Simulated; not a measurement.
# Magnetic state of GdCoC2 from several starts, part 2 of 2

A self-consistent run ends on one state, which hangs on the start. Several orders of GdCoC2 are therefore started and their energies compared.

Plane-wave spin-polarised DFT; first run at PBEsol with U = 6 eV on Gd f; each input names its own settings.

So far, largest site moment (μB): step 2 (start 1: ferro ++) 6.98; step 3 (run 2 (ferri +−)) 6.98; step 4 (order 3, typed as antiferro q=(0,0,1/2) +−+−) 6.97.

### Step 5. Order 4, typed as antiferro q=(1/2,1/2,1/2) +−+−

Level of this step: PBEsol with U = 6 eV on Gd f; plane-wave spin-polarised DFT, collinear, default PAW files, self-consistent single point.

A self-consistent run from these starting moments shows which magnetic state they lead to.

The cell is doubled to 8 atoms to hold this order.

This run holds the same structure in another cell (a 3.643 → 7.286 Å, b 3.747 → 5.226 Å, c 7.493 → 5.226 Å, α 73.5 → 50.8°, β 90.0 → 45.8°, γ 90.0 → 45.8°).

Contents of input.yaml:

```yaml
crystal:
  lattice:
    - [7.28598516, 0.0, 0.0]
    - [3.64299258, 2.241891455, 3.00195004]
    - [3.64299258, -2.241891455, 3.00195004]
  atoms:
    - { symbol: Gd, position: [0.99611528, 0.00388472, 0.00388472], spin: 7.0 }
    - { symbol: Gd, position: [0.49611528, 0.00388472, 0.00388472], spin: -7.0 }
    - { symbol: Co, position: [0.86171588, 0.38828412, 0.38828412], spin: 2.0 }
    - { symbol: Co, position: [0.36171588, 0.38828412, 0.38828412], spin: -2.0 }
    - { symbol: C, position: [0.5535907, 0.84968538, 0.54313322] }
    - { symbol: C, position: [0.0535907, 0.84968538, 0.54313322] }
    - { symbol: C, position: [0.5535907, 0.54313322, 0.84968538] }
    - { symbol: C, position: [0.0535907, 0.54313322, 0.84968538] }
magnetization:
  spin_polarized: true
kpoints:
  mp_grid: { grid: [6, 12, 12] }
hamiltonian:
  xc: pbesol
  hubbard:
    sites: [{ species: Gd, l: f, u_eff: 6.0 }]
    projectors: ortho-atomic
scf:
  occupations: { method: fermi_dirac, width: 0.1 }
  lower_state_search: "off"
checkpoint:
  write: ground.run
  compress: false
  write_wavefunctions: false
  write_every: 100000
```

Run with:

```
dft run input.yaml --threads 4 --pin off --max-ram 8192MiB --backend cpu --events-out ev --progress --plain --runs-dir out
```

Numbers of over 12 decimals in the logs are rounded to 6 here.

The program printed:

```text
[...]
Crystal: 8 atoms, lattice volume = 98.070 Å³
Basis set: ecut = 420 eV, 1949 PW (Γ)
Bands: 63, of which v1, the nominal top of the filled ones, is band 43 counted from 1 (42 counted from 0)
Symmetry: 2 space group operations
[...]
k-points: 242 of 864 (time reversal used)
[...]
Starting moments: Σ|m| = 18 μB on 4 of 8 sites
[...]
Free energy (F): -29631.248570 eV
[...]
Internal energy: -29631.141574 eV  (E = F + TS)
E sigma→0 (E₀):  -29631.195072 eV
Entropy (-TS):   -0.106995 eV (-13.374 meV/atom)
Fermi energy:    15.307513 eV
[...]
Occupation matrices written to <dir>
[key lines of the parts left out:]
SCF converged after 18 iterations
Magnetization: 0.0000 μB (43.0000 up, 43.0000 down)
```

Wall time 23 s (4 threads of AMD EPYC 9R45, shared host); peak memory 2.3 GiB; 91 s of CPU time.

The run ends antiferromagnetic, with moments up to 6.97 μB; some typed moments fell under 0.15 μB, 0.964 meV an atom above the first run in free energy.

### Step 6. Run 5 (antiferro q=(0,1/2,1/2) +−+−)

A self-consistent run from these starting moments shows which magnetic state they lead to.

This order needs a doubled cell of 8 atoms.

This run holds the same structure in another cell (a 7.286 → 3.643 Å, b 5.226 → 7.493 Å, c 5.226 → 6.004 Å, α 50.8 → 36.8°, β 45.8 → 90.0°, γ 45.8 → 90.0°).

input.yaml, the sections that differ from step 5:

```yaml
crystal:
  lattice:
    - [3.64299258, 0.0, 0.0]
    - [0.0, 4.48378291, 6.00390008]
    - [0.0, 0.0, 6.00390008]
  atoms:
    - { symbol: Gd, position: [0.0, 0.0, 0.00388472], spin: 7.0 }
    - { symbol: Gd, position: [0.0, 0.5, 0.00388472], spin: -7.0 }
    - { symbol: Co, position: [0.5, 0.0, 0.38828412], spin: 2.0 }
    - { symbol: Co, position: [0.5, 0.5, 0.38828412], spin: -2.0 }
    - { symbol: C, position: [0.5, 0.15327608, 0.54313322] }
    - { symbol: C, position: [0.5, 0.65327608, 0.54313322] }
    - { symbol: C, position: [0.5, 0.84672392, 0.84968538] }
    - { symbol: C, position: [0.5, 0.34672392, 0.84968538] }
kpoints:
  mp_grid: { grid: [12, 6, 12] }
# magnetization, hamiltonian, scf, checkpoint: as in step 5
```

The program printed:

```text
[...]
Crystal: 8 atoms, lattice volume = 98.070 Å³
Basis set: ecut = 420 eV, 1943 PW (Γ)
Bands: 63, of which v1, the nominal top of the filled ones, is band 43 counted from 1 (42 counted from 0)
Symmetry: 4 space group operations
[...]
k-points: 175 of 864 (time reversal used)
[...]
Starting moments: Σ|m| = 18 μB on 4 of 8 sites
[...]
Per-site moments (μB) at R_I (Å): [(6.974457, 1.096881), (-6.974457, 1.096881), (-0.014330, 0.798162), (0.014330, 0.798162), (0.00123158, 0.566987), (-0.00123158, 0.566987), (0.00123158, 0.566987), (-0.00123158, 0.566987)]
Free energy (F): -29631.251995 eV
[...]
Internal energy: -29631.145797 eV  (E = F + TS)
E sigma→0 (E₀):  -29631.198896 eV
Entropy (-TS):   -0.106197 eV (-13.275 meV/atom)
Fermi energy:    15.307820 eV
[...]
Occupation matrices written to <dir>
[key lines of the parts left out:]
SCF converged after 18 iterations
Magnetization: 0.0000 μB (43.0000 up, 43.0000 down)
```

Run time: 16 s. Hardware: 4 threads; peak memory 1.8 GiB.

The run ends antiferromagnetic, with moments up to 6.97 μB; some typed moments fell under 0.15 μB, 0.536 meV an atom above the first run in free energy.

### Step 7. Energies of the orders

Lowest of the starts tried; no proof of the ground state; magnetic atoms are those with over 0.25 μB in the lowest state with moments; «order kept» is no where a typed moment turned over or fell under 0.15 μB. Ranking, by row:

```tsv
typed order	final state	order kept	energy over the lowest (meV an atom)	energy (meV a magnetic atom)	largest moment (μB)	net moment (μB a cell)	atoms
ferro ++	ferromagnetic	no	0	0	6.979	7.021	4
ferri +-	ferromagnetic	no	0	0	6.979	7.021	4
antiferro q=(0,1/2,1/2) +-+-	antiferromagnetic	no	0.536	2.145	6.974	0	8
antiferro q=(0,0,1/2) +-+-	antiferromagnetic	no	0.598	2.39	6.974	0	8
antiferro q=(1/2,1/2,1/2) +-+-	antiferromagnetic	no	0.964	3.857	6.971	0	8
```

### Step 8. Results

```yaml
lowest_state_found: ferromagnetic (typed ferro ++)
largest_site_moment_in_that_state: 6.98 μB
net_moment_a_cell_in_that_state: 7.02 μB
next_state: antiferromagnetic, 2.14 meV a magnetic atom higher
```

In words: Of the runs that finished, the ferromagnetic state from the start «ferro ++» lies lowest, with moments up to 6.98 μB, 2.1 meV a magnetic atom below the next, an antiferromagnetic state.

Caveats: Only free energies at a smearing of 0.1 eV are compared; with states at the Fermi level the differences shift at zero width. Only the starts of this study were tried, which is no proof of the ground state: further patterns and wavevectors are not in the ranking. The cell is a computed entry of a database, at its computed volume; whether it is the phase that this substance takes at low temperature was not checked, so the results belong to this structure alone. The program's own search for lower states was off in the run that this rests on. The 4f shell is half filled, so it carries no orbital moment to first order.

[Logs and program files are shortened in this print: banners, set-up blocks, solver, clock and traceback lines can be left out without a mark of their own.]

[Logs are printed without paths, hosts, clocks, repeated set-up lines and the standing remarks that a program may print on its own settings, such as how far it seeks lower states.]

[Hosts, paths, dates, database ids (printed as entryN), source tags and the programs' standing remarks are cut or masked in the printed files.]

[Where a cell is said to come from a database of computed structures, the database is the Materials Project.]
